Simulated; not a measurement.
# Magnetic state of EuMg from several starts

Aim: find out whether EuMg carries moments, and which collinear order costs least.

Main program and level: unnamed code; PBE with U = 6 eV on Eu f; plane-wave spin-polarised DFT, collinear, default PAW files, self-consistent single point.

In doubt: couplings from runs with rigid moments are approximate, which bears on exchange couplings and what follows from them.

## (1) Starting point

It takes space group Pmma (No. 51, orthorhombic). Conventional cell: a = 5.851 Å, b = 4.105 Å, c = 5.853 Å, α = 90.00°, β = 90.00°, γ = 90.00°. Eu has 8 Mg at 3.55 to 3.60 Å nearest. Nearest to Mg lie 8 Eu at 3.55 to 3.60 Å. Farther neighbours are not listed.

## (2) Start 1: ferro ++

The density is converged from the given moments; the state reached depends on that start.

All moments start parallel, the simplest order.

The input, input.yaml:

```yaml
crystal:
  lattice:
    - [5.850505, 0.0, 0.0]
    - [0.0, 4.105278, 0.0]
    - [0.0, 0.0, 5.853265]
  atoms:
    - { symbol: Eu, position: [0.75, 0.0, 0.26791], spin: 7.0 }
    - { symbol: Eu, position: [0.25, 0.0, 0.73209], spin: 7.0 }
    - { symbol: Mg, position: [0.75, 0.5, 0.77389] }
    - { symbol: Mg, position: [0.25, 0.5, 0.22611] }
magnetization:
  spin_polarized: true
kpoints:
  mp_grid: { grid: [6, 8, 6] }
hamiltonian:
  xc: pbe
  hubbard: { sites: [{ species: Eu, l: f, u_eff: 6.0 }] }
scf:
  occupations: { method: fermi_dirac, width: 0.15 }
checkpoint:
  write: ground.run
  compress: false
  write_wavefunctions: false
  write_every: 100000
```

Launch:

```console
dft run input.yaml --threads 2 --pin off --max-ram 5120MiB --backend cpu --events-out ev --progress --plain --runs-dir out
```

Numbers of over 12 decimals in the logs are rounded to 6 here.

Output:

```text
Eu: projections on atomic orbitals take those of the free atom [Kr 4d10] 4f7 5s2 5p6 5d0 6s2, of charge +0.00 (hamiltonian.pseudopotentials.projection_atoms); the dataset's partial waves leave at most 1.0e-3 of an orbital's norm unspanned inside its sphere
Mg: projections on atomic orbitals take those of the free atom [He] 2s2 2p6 3s2, of charge +0.00 (hamiltonian.pseudopotentials.projection_atoms); the dataset's partial waves leave at most 2.0e-8 of an orbital's norm unspanned inside its sphere
band count auto-derived: 42 (N_el = 54.0; filled up to band 27; 41 by the electrons, moments and atoms)
Engine: dft, aarch64-unknown-linux-gnu
Pseudopotentials: kind: paw
Pseudopotential: Eu, paw, valence charge 17, recommended cutoff 420 eV (normal), Eu.paw
Pseudopotential: Mg, paw, valence charge 10, recommended cutoff 420 eV (normal), Mg.paw
Functional definition: PBE
  parameter kappa = 0.804
  parameter beta = 0.066725
  exchange = pbe_x(kappa = kappa, mu = beta*pi^2/3)
  correlation = pbe_c(beta = beta)
Crystal: 4 atoms, lattice volume = 140.583 Å³
Basis set: ecut = 420 eV, 2713 PW (Γ)
Bands: 43, of which v1, the nominal top of the filled ones, is band 27 counted from 1 (26 counted from 0)
Symmetry: 8 space group operations
Space group: Pmma (ITA 51), of the structure as read, at distance tolerance 5.2e-5 Å
Magnetic group: BNS 51.289 (UNI 387), of the structure as read, at distance tolerance 5.2e-5 Å
k-points: 80 of 288
Non-local potential: Eu, projectors of the file, l = 0: 3, l = 1: 2, l = 2: 2, l = 3: 3
Non-local potential: Mg, projectors of the file, l = 0: 3, l = 1: 2, l = 2: 1
PAW form: soft (Blöchl's): semilocal exchange-correlation on the pseudo side does not see the compensation charge
PAW one-centre angular grid: Eu, 590 points (default); XC on 64 Gauss nodes
PAW one-centre angular grid: Mg, 110 points (default); XC on 64 Gauss nodes
Initial density: superposition of atomic densities (chi_scale 0.1, normalization cell)
Initial wavefunctions: pseudopotential atomic-orbital guess
Functional: x = pbe(κ = 0.804, μ = 0.219515), c = pbe(β = 0.066725)
SCF iter   1: F=—  HF=-21377.186660 eV  |F-HF|=—  |Δ(HF+E_count)|=         —  Δρ=5.17e-2 (↑5.17e-2 ↓2.69e-2)  dr2=4.37e0  dr2_m=1.14e0  M=14.423 μB ∫|m|=14.423 μB  β_m=0.30  ethr=3.10e-3  ⟨swp⟩=5.5  Hψ=26379  notcnv=0  defer=412
preconditioner: auto → Kerker (q_TF=auto, 2.326 Å⁻¹)  [metal: Δε(μ)=0.005 eV  Ē_g=7.798 eV  σ=0.150 eV  W_gap=0.01  n_scr=30 (ndim 8)  ℏωp=14.7 eV  f_vac=0.000  D(μ)=4.05/eV (n_scr^D=30)]
spin=Collinear: Kerker preconditioning applied to the charge; magnetization (m = ρ↑ − ρ↓) channel mixes plain (no charge-response kernel on spin).
SCF iter   2: F=—  HF=-21378.165653 eV  |F-HF|=—  |Δ(HF+E_count)|=   9.79e-1  Δρ=3.13e-2 (↑3.13e-2 ↓1.82e-2)  dr2=1.78e0  dr2_m=4.74e-1  M=14.494 μB ∫|m|=14.494 μB  β_m=0.46  ethr=3.10e-3  ⟨swp⟩=4.0  Hψ=16320  notcnv=0
SCF iter   3: F=—  HF=-21380.334247 eV  |F-HF|=—  |Δ(HF+E_count)|=    2.17e0  Δρ=1.30e-2 (↑1.30e-2 ↓6.44e-3)  dr2=4.91e-1  dr2_m=5.86e-2  M=14.669 μB ∫|m|=14.669 μB  β_m=0.66  ethr=3.10e-3  ⟨swp⟩=4.4  Hψ=20524  notcnv=0  defer=11
SCF iter   4: F=—  HF=-21380.633214 eV  |F-HF|=—  |Δ(HF+E_count)|=   2.99e-1  Δρ=4.14e-3 (↑4.14e-3 ↓2.42e-3)  dr2=2.62e-2  dr2_m=7.19e-3  M=14.783 μB ∫|m|=14.783 μB  β_m=0.71  ethr=9.09e-4  ⟨swp⟩=5.1  Hψ=19722  notcnv=0  defer=12
SCF iter   5: F=—  HF=-21380.690739 eV  |F-HF|=—  |Δ(HF+E_count)|=   5.75e-2  Δρ=1.07e-3 (↑1.07e-3 ↓9.28e-4)  dr2=7.30e-3  dr2_m=2.45e-4  M=14.772 μB ∫|m|=14.772 μB  β_m=0.86  ethr=4.86e-5  ⟨swp⟩=3.0  Hψ=12169  notcnv=0  defer=2
SCF iter   6: F=—  HF=-21380.693720 eV  |F-HF|=—  |Δ(HF+E_count)|=   2.98e-3  Δρ=5.20e-4 (↑5.20e-4 ↓1.81e-4)  dr2=4.81e-4  dr2_m=6.91e-5  M=14.784 μB ∫|m|=14.784 μB  β_m=0.93  ethr=1.35e-5  ⟨swp⟩=2.1  Hψ=9064  notcnv=0
SCF iter   7: F=—  HF=-21380.693826 eV  |F-HF|=—  |Δ(HF+E_count)|=   1.06e-4  Δρ=1.55e-4 (↑1.55e-4 ↓4.01e-5)  dr2=3.56e-5  dr2_m=6.10e-6  M=14.794 μB ∫|m|=14.794 μB  β_m=0.96  ethr=8.90e-7  ⟨swp⟩=2.1  Hψ=11446  notcnv=0  defer=1
Initial density: handed on by an earlier stage of this run
iter 1 solved again at ethr=7.33e-8 eV; its pass at ethr=1.85e-6 eV (dr2=3.96e-5 eV) is discarded
SCF iter   1: F=—  HF=-21380.693828 eV  |F-HF|=—  |Δ(HF+E_count)|=         —  Δρ=1.33e-4 (↑1.33e-4 ↓3.93e-5)  dr2=2.75e-5  dr2_m=4.28e-6  M=14.794 μB ∫|m|=14.794 μB  ethr=7.33e-8  ⟨swp⟩=2.0  Hψ=53173  notcnv=0
iteration 1: the SCF starts in the orbital order of the open f shells that the search before it chose, by its bands or by converging an SCF in each of two, with that order's moments; no other order was found more than 0.2 meV higher (one found slightly lower counts as degenerate)
preconditioner: auto → Kerker (q_TF=auto, 2.326 Å⁻¹)  [metal: Δε(μ)=0.003 eV  Ē_g=6.758 eV  σ=0.150 eV  W_gap=0.00  n_scr=30 (ndim 8)  ℏωp=14.7 eV  f_vac=0.000  D(μ)=3.61/eV (n_scr^D=22)]
spin=Collinear: Kerker preconditioning applied to the charge; magnetization (m = ρ↑ − ρ↓) channel mixes plain (no charge-response kernel on spin).
SCF iter   2: F=—  HF=-21380.693846 eV  |F-HF|=—  |Δ(HF+E_count)|=   1.83e-5  Δρ=1.81e-4 (↑1.81e-4 ↓3.63e-5)  dr2=6.41e-5  dr2_m=7.75e-6  M=14.794 μB ∫|m|=14.794 μB  β_m=0.30  ethr=5.09e-8  ⟨swp⟩=2.6  Hψ=11987  notcnv=0
SCF iter   3: F=—  HF=-21380.693824 eV  |F-HF|=—  |Δ(HF+E_count)|=   2.24e-5  Δρ=5.10e-5 (↑5.10e-5 ↓2.33e-5)  dr2=1.15e-5  dr2_m=3.49e-7  M=14.795 μB ∫|m|=14.795 μB  β_m=0.35  ethr=5.09e-8  ⟨swp⟩=2.0  Hψ=9226  notcnv=0
SCF iter   4: F=—  HF=-21380.693821 eV  |F-HF|=—  |Δ(HF+E_count)|=   2.56e-6  Δρ=1.49e-5 (↑1.23e-5 ↓1.49e-5)  dr2=2.69e-6  dr2_m=4.84e-8  M=14.796 μB ∫|m|=14.796 μB  β_m=0.67  ethr=2.14e-8  ⟨swp⟩=1.6  Hψ=8112  notcnv=0
SCF iter   5: F=—  HF=-21380.693821 eV  |F-HF|=—  |Δ(HF+E_count)|=   7.82e-7  Δρ=6.09e-6 (↑6.09e-6 ↓4.07e-6)  dr2=1.56e-7  dr2_m=1.24e-8  M=14.797 μB ∫|m|=14.797 μB  β_m=0.84  ethr=4.97e-9  ⟨swp⟩=2.4  Hψ=9536  notcnv=0
SCF iter   6: F=-21380.693821 eV  HF=-21380.693821 eV  |F-HF|=2.61e-9  |Δ(HF+E_count)|=   1.12e-8  Δρ=1.49e-6 (↑1.49e-6 ↓9.33e-7)  dr2=7.39e-9  dr2_m=1.08e-9  M=14.797 μB ∫|m|=14.797 μB  ethr=1.85e-10  ⟨swp⟩=7.1  Hψ=23932  notcnv=0
SCF 1 converged in 6 iterations: F = -21380.693821 eV  dr2 = 7.39e-9
  greatest PAW one-centre occupation: 1.001 electrons in one spin orbital (limit 2), on the Eu atom at site 1 (counted from 0), in its partial waves of l = 0
SCF converged after 13 iterations (7 of them in the search for the orbital order of the open f shells)
Magnetization: 14.7971 μB (34.3986 up, 19.6014 down)
Absolute magnetization: 14.7986 μB (∫|ρ↑−ρ↓|, with the PAW one-centre terms)
Spin contamination: 0.0573 ħ² per cell (⟨S²⟩ above its minimum at these occupations)
Per-site moments (μB) at R_I (Å): [(7.039492, 1.462768), (7.039492, 1.462768), (0.060866, 1.462768), (0.060866, 1.462768)]
Free energy (F): -21380.693821 eV
Harris-Foulkes:  -21380.693821 eV  (|F-HF|=2.61e-9)
Internal energy: -21380.428614 eV  (E = F + TS)
E sigma→0 (E₀):  -21380.561217 eV
Entropy (-TS):   -0.265207 eV (-66.302 meV/atom)
Fermi energy:    6.973178 eV
--- Per-component energies (eV) ---
  E_band       = -870.315344
  E_kinetic    = 844.822997
  E_local      = -7762.795689  (includes V_loc(G=0)·N_el)
  E_nonlocal   = 1154.281085
  E_hartree    = 2960.677475
  E_xc         = -406.098726
  E_vxc        = -472.249098  (∫ρ·V_xc dr)
  E_hubbard    = 0.123685  (on-site DFT+U / exact-exchange correction)
  E_vhub       = -41.663481  (the Hubbard potential's part of the band-sum identity)
  E_paw        = -13369.925320  (= ΣΔE_a)
  E_vpaw       = -514.067706  (= ΣTr[D̂ρ^β])
  E_aug_tail   = -0.000008  (compensation charges beyond the density's cutoff)
  E_ewald      = -4801.514113
  E_smearing   = -0.265207  (= −TS)
  E_closure    = 0.000000  (closes the sum)
  Σ components = -21380.693821   (vs F -21380.693821, Δ=0.00e0)
--- Band table (eV; the first three rows and the last of 160) ---
  k-point 0 ↑: bands = [... 23 lower, 4.4358, 4.4365, 4.4365, 4.4385, 4.4410, 4.4919, 4.5121, 4.5225, ... 12 higher]
  k-point 1 ↑: bands = [... 23 lower, 4.4336, 4.4367, 4.4395, 4.4426, 4.4510, 4.4890, 4.5067, 4.5180, ... 12 higher]
  k-point 2 ↑: bands = [... 23 lower, 4.4321, 4.4370, 4.4461, 4.4540, 4.4574, 4.4648, 4.4813, 4.4927, ... 12 higher]
  k-point 79 ↓: bands = [... 23 lower, 7.6609, 10.2835, 10.2835, 10.2960, 10.2960, 12.8770, 12.8770, 13.3029, ... 12 higher]
Occupation matrices written to <dir>
```

Wall time 62 s (2 threads of Arm Neoverse V2, shared host); peak memory 0.95 GiB; 1.9 min of CPU time.

Site moment by atom:

```
atom  site moment (μB)
 Eu1              7.04
 Eu2              7.04
 Mg3              0.06
 Mg4              0.06
```

The run ends ferromagnetic, with moments up to 7.04 μB.

## (3) Order 2, typed as antiferro q=(0,1/2,1/2) +−−+

Wavevectors q are in fractions of the reciprocal vectors of the first cell as typed.

Now an order with opposed moments, at the same cutoff and smearing.

This order needs a doubled cell of 8 atoms.

input.yaml, the sections that differ from step 2:

```yaml
crystal:
  lattice:
    - [5.850505, 0.0, 0.0]
    - [0.0, 8.210556, 0.0]
    - [0.0, 4.105278, 5.853265]
  atoms:
    - { symbol: Eu, position: [0.75, 0.866045, 0.26791], spin: 7.0 }
    - { symbol: Eu, position: [0.75, 0.366045, 0.26791], spin: -7.0 }
    - { symbol: Eu, position: [0.25, 0.633955, 0.73209], spin: -7.0 }
    - { symbol: Eu, position: [0.25, 0.133955, 0.73209], spin: 7.0 }
    - { symbol: Mg, position: [0.75, 0.863055, 0.77389] }
    - { symbol: Mg, position: [0.75, 0.363055, 0.77389] }
    - { symbol: Mg, position: [0.25, 0.136945, 0.22611] }
    - { symbol: Mg, position: [0.25, 0.636945, 0.22611] }
kpoints:
  mp_grid: { grid: [6, 6, 6] }
output:
  write_density: true
  write_potential: true
  elf: true
  volumetric_format: npy
# magnetization, hamiltonian, scf, checkpoint: as in step 2
```

Output:

```text
[...]
Crystal: 8 atoms, lattice volume = 281.167 Å³
Basis set: ecut = 420 eV, 5453 PW (Γ)
Bands: 84, of which v1, the nominal top of the filled ones, is band 54 counted from 1 (53 counted from 0)
[... 1 set-up line as in the run before ...]
[...]
k-points: 52 of 216
[...]
Starting magnetic order: antiferromagnet; a translation exchanges its spin sublattices: spin-degenerate at every k-point
[...]
SCF iter   1: F=—  HF=-42754.688388 eV  |F-HF|=—  |Δ(HF+E_count)|=         —  Δρ=4.10e-2 (↑4.10e-2 ↓4.10e-2)  dr2=8.60e0  dr2_m=2.26e0  M=-0.000 μB ∫|m|=28.498 μB  β_m=0.30  ethr=3.10e-3  ⟨swp⟩=6.0  Hψ=35906  notcnv=0
[...]
SCF iter   7: F=-42761.379108 eV  HF=-42761.379108 eV  |F-HF|=1.03e-8  |Δ(HF+E_count)|=   1.38e-8  Δρ=1.97e-6 (↑1.97e-6 ↓1.38e-6)  dr2=2.82e-8  dr2_m=3.07e-9  M=0.000 μB ∫|m|=29.163 μB  ethr=9.26e-11  ⟨swp⟩=10.3  Hψ=36591  notcnv=0
SCF 1 converged in 7 iterations: F = -42761.379108 eV  dr2 = 2.82e-8
[...]
SCF converged after 14 iterations (7 of them in the search for the orbital order of the open f shells)
Magnetization: 0.0000 μB (54.0000 up, 54.0000 down)
Absolute magnetization: 29.1638 μB (∫|ρ↑−ρ↓|, with the PAW one-centre terms)
[...]
Per-site moments (μB) at R_I (Å): [(7.020909, 1.462768), (-7.020905, 1.462768), (-7.020905, 1.462768), (7.020909, 1.462768), (-4.857961897767238e-8, 1.462768), (-4.857961981814546e-8, 1.462768), (-4.8579620314902094e-8, 1.462768), (-4.8579617651967304e-8, 1.462768)]
Free energy (F): -42761.379108 eV
[...]
Internal energy: -42760.871428 eV  (E = F + TS)
E sigma→0 (E₀):  -42761.125268 eV
Entropy (-TS):   -0.507681 eV (-63.460 meV/atom)
Fermi energy:    6.962391 eV
[...]
--- Band table (eV; the first three rows and the last of 104) ---
  k-point 0 ↑: bands = [... 50 lower, 5.9622, 6.0485, 7.1065, 7.1410, 7.1906, 7.1981, 7.2708, 7.5801, ... 26 higher]
  k-point 1 ↑: bands = [... 50 lower, 5.3856, 6.3591, 6.5081, 6.7104, 7.1045, 7.5769, 7.6007, 7.8981, ... 26 higher]
  k-point 2 ↑: bands = [... 50 lower, 5.9135, 6.2882, 6.3840, 6.4750, 7.1035, 7.4923, 7.5311, 8.3728, ... 26 higher]
  k-point 51 ↓: bands = [... 50 lower, 5.5601, 5.5601, 7.0310, 7.0310, 7.3667, 7.3667, 7.8805, 7.8805, ... 26 higher]
Occupation matrices written to <dir>
```

It took 3.5 min on 2 threads; peak memory 2 GiB.

Site moment by atom:

```
atom  site moment (μB)
 Eu1              7.02
 Eu2             -7.02
 Eu3             -7.02
 Eu4              7.02
 Mg5              0.00
 Mg6              0.00
 Mg7              0.00
 Mg8              0.00
```

The run ends antiferromagnetic, with moments up to 7.02 μB, 1.07 meV an atom above the first run in free energy.

## (4) Order 3, typed as antiferro +−

A self-consistent run from these starting moments shows which magnetic state they lead to.

input.yaml, the sections that differ from step 3:

```yaml
crystal:
  lattice:
    - [5.850505, 0.0, 0.0]
    - [0.0, 4.105278, 0.0]
    - [0.0, 0.0, 5.853265]
  atoms:
    - { symbol: Eu, position: [0.75, 0.0, 0.26791], spin: 7.0 }
    - { symbol: Eu, position: [0.25, 0.0, 0.73209], spin: -7.0 }
    - { symbol: Mg, position: [0.75, 0.5, 0.77389] }
    - { symbol: Mg, position: [0.25, 0.5, 0.22611] }
kpoints:
  mp_grid: { grid: [6, 8, 6] }
# magnetization, hamiltonian, scf, checkpoint: as in step 3
# output: removed
```

Output:

```text
[...]
Crystal: 4 atoms, lattice volume = 140.583 Å³
Basis set: ecut = 420 eV, 2713 PW (Γ)
Bands: 43, of which v1, the nominal top of the filled ones, is band 27 counted from 1 (26 counted from 0)
Symmetry: 4 space group operations
[...]
k-points: 80 of 288 (time reversal used)
[...]
k-point 0 ↑: bands = [... 23 lower, 4.4633, 4.7293, 6.9832, 7.1270, 7.1746, 7.6242, 7.8339, 9.7492, ... 12 higher]
  k-point 1 ↑: bands = [... 23 lower, 4.4648, 4.6639, 6.3813, 7.1287, 7.5587, 7.5947, 8.2044, 9.6517, ... 12 higher]
  k-point 2 ↑: bands = [... 23 lower, 4.4617, 4.4682, 6.3286, 7.1366, 7.5367, 7.5639, 8.5925, 9.4161, ... 12 higher]
  k-point 79 ↓: bands = [... 23 lower, 4.7371, 4.7488, 6.8940, 7.0139, 7.0821, 7.2842, 7.3815, 7.5426, ... 12 higher]
Occupation matrices written to <dir>
[key lines of the parts left out:]
SCF converged after 12 iterations (7 of them in the search for the orbital order of the open f shells)
Magnetization: -0.0000 μB (27.0000 up, 27.0000 down)
Free energy (F): -21380.718717 eV
Fermi energy:    6.952982 eV
```

The job ended after 88 s (2 threads; peak memory 1.1 GiB; 2.9 min of CPU time).

Site moment by atom:

```
atom  site moment (μB)
 Eu1              7.06
 Eu2             -7.06
 Mg3              0.00
 Mg4              0.00
```

The run ends antiferromagnetic, with moments up to 7.06 μB, 6.22 meV an atom below the first run in free energy.

## (5) Run 4 (antiferro q=(0,0,1/2) +−−+)

The cell is doubled to 8 atoms to hold this order.

input.yaml, the sections that differ from step 4:

```yaml
crystal:
  lattice:
    - [5.850505, 0.0, 0.0]
    - [0.0, 4.105278, 0.0]
    - [0.0, 0.0, 11.70653]
  atoms:
    - { symbol: Eu, position: [0.75, 0.0, 0.133955], spin: 7.0 }
    - { symbol: Eu, position: [0.75, 0.0, 0.633955], spin: -7.0 }
    - { symbol: Eu, position: [0.25, 0.0, 0.366045], spin: -7.0 }
    - { symbol: Eu, position: [0.25, 0.0, 0.866045], spin: 7.0 }
    - { symbol: Mg, position: [0.75, 0.5, 0.386945] }
    - { symbol: Mg, position: [0.75, 0.5, 0.886945] }
    - { symbol: Mg, position: [0.25, 0.5, 0.113055] }
    - { symbol: Mg, position: [0.25, 0.5, 0.613055] }
kpoints:
  mp_grid: { grid: [6, 8, 3] }
# magnetization, hamiltonian, scf, checkpoint: as in step 4
```

Output:

```text
[...]
Crystal: 8 atoms, lattice volume = 281.167 Å³
Basis set: ecut = 420 eV, 5457 PW (Γ)
Bands: 84, of which v1, the nominal top of the filled ones, is band 54 counted from 1 (53 counted from 0)
[... 1 set-up line as in the run before ...]
[...]
k-points: 40 of 144
[...]
k-point 0 ↑: bands = [... 50 lower, 6.8001, 6.8356, 6.9325, 7.1946, 7.3241, 7.3483, 7.5070, 7.5831, ... 26 higher]
  k-point 1 ↑: bands = [... 50 lower, 6.2127, 6.5745, 6.9313, 7.3130, 7.3172, 7.5319, 7.6523, 7.7074, ... 26 higher]
  k-point 2 ↑: bands = [... 50 lower, 6.8786, 6.9365, 7.0159, 7.0864, 7.2677, 7.4824, 7.4849, 7.6103, ... 26 higher]
  k-point 39 ↓: bands = [... 50 lower, 6.1103, 6.1103, 6.6291, 6.6291, 7.1728, 7.1728, 7.2135, 7.2135, ... 26 higher]
Occupation matrices written to <dir>
[key lines of the parts left out:]
SCF converged after 15 iterations (7 of them in the search for the orbital order of the open f shells)
Magnetization: -0.0000 μB (54.0000 up, 54.0000 down)
Free energy (F): -42761.381762 eV
Fermi energy:    6.967453 eV
```

Run time: 2.9 min. Hardware: 2 threads; peak memory 1.7 GiB; 5.7 min of CPU time.

The run ends antiferromagnetic, with moments up to 7.03 μB, 0.735 meV an atom above the first run in free energy.

## (6) Ranking

Lowest of the starts tried; no proof of the ground state. Ranking, by row:

```
                 typed order        final state  order kept  energy over the lowest (meV an atom)  energy (meV a magnetic atom)  largest moment (μB)  net moment (μB a cell)  atoms
                antiferro +-  antiferromagnetic         yes                                     0                             0                7.056                       0      4
                    ferro ++      ferromagnetic         yes                                 6.224                         12.45                7.039                    14.8      4
  antiferro q=(0,0,1/2) +--+  antiferromagnetic         yes                                 6.959                         13.92                7.028                       0      8
antiferro q=(0,1/2,1/2) +--+  antiferromagnetic         yes                                 7.291                         14.58                7.021                       0      8
```

## (7) Against a Heisenberg model

Couplings from a run on the lowest state (rigid moments), the nearest shells, then any above a tenth of the largest J:

```
 pair  distance (Å)  mean J (meV)  range within the shell (meV)
Eu–Eu          3.99        -0.720                             0
Eu–Eu          4.11          2.72                             0
Eu–Eu          4.29         -1.00                             0
Eu–Eu          5.73        -0.341                             0
Eu–Eu          5.85      -0.00645                         0.014
Eu–Eu          5.94        -0.244                             0
Eu–Eu          7.15         0.388                         0.011
Eu–Eu          8.21        0.0996                             0
```

With E = −Σ J e·e over ordered pairs, summed pair by pair out to 11.66 Å, the orders cost (meV a magnetic atom):

```
                 typed order  self-consistent  from the couplings
                antiferro +-              0.0                 0.0
                    ferro ++             12.4                13.0
  antiferro q=(0,0,1/2) +--+             13.9                10.6
antiferro q=(0,1/2,1/2) +--+             14.6                22.2
```

## (8) Summary of results

| Quantity | Value |
| --- | --- |
| lowest state found | antiferromagnetic (typed antiferro +−) |
| largest site moment in that state | 7.06 μB |
| net moment a cell in that state | 0 μB |
| next state | ferromagnetic, 12.4 meV a magnetic atom higher |

In words: Of the runs that finished, the antiferromagnetic state from the start «antiferro +−» lies lowest, with moments up to 7.06 μB, 12 meV a magnetic atom below the next, a ferromagnetic state. The moments on Eu change by no more than 1 % between the orders, so they keep their size. The couplings rank the orders otherwise than the self-consistent runs; why was not tested. These are free energies at a smearing of 0.15 eV; extrapolated to zero width the step to the next state is 16.5 meV a magnetic atom.

Caveats: The k meshes of the cells are not all equivalent, which blurs small differences. Only free energies at a smearing of 0.15 eV are compared; with states at the Fermi level the differences shift at zero width. Only 4 distinct collinear end states were compared; further patterns, canted and longer-period orders are not in the ranking. The cell is a computed entry of a database, at its computed volume; whether it is the phase that this substance takes at low temperature was not checked, so the results belong to this structure alone. The 4f shell is half filled, so it carries no orbital moment to first order.

[Logs and program files are shortened in this print: banners, set-up blocks, solver, clock and traceback lines can be left out without a mark of their own.]

[Logs are printed without paths, hosts, clocks, repeated set-up lines and the standing remarks that a program may print on its own settings, such as how far it seeks lower states.]

[Hosts, paths, dates, database ids (printed as entryN), source tags and the programs' standing remarks are cut or masked in the printed files.]

[Where a cell is said to come from a database of computed structures, the database is the Materials Project.]
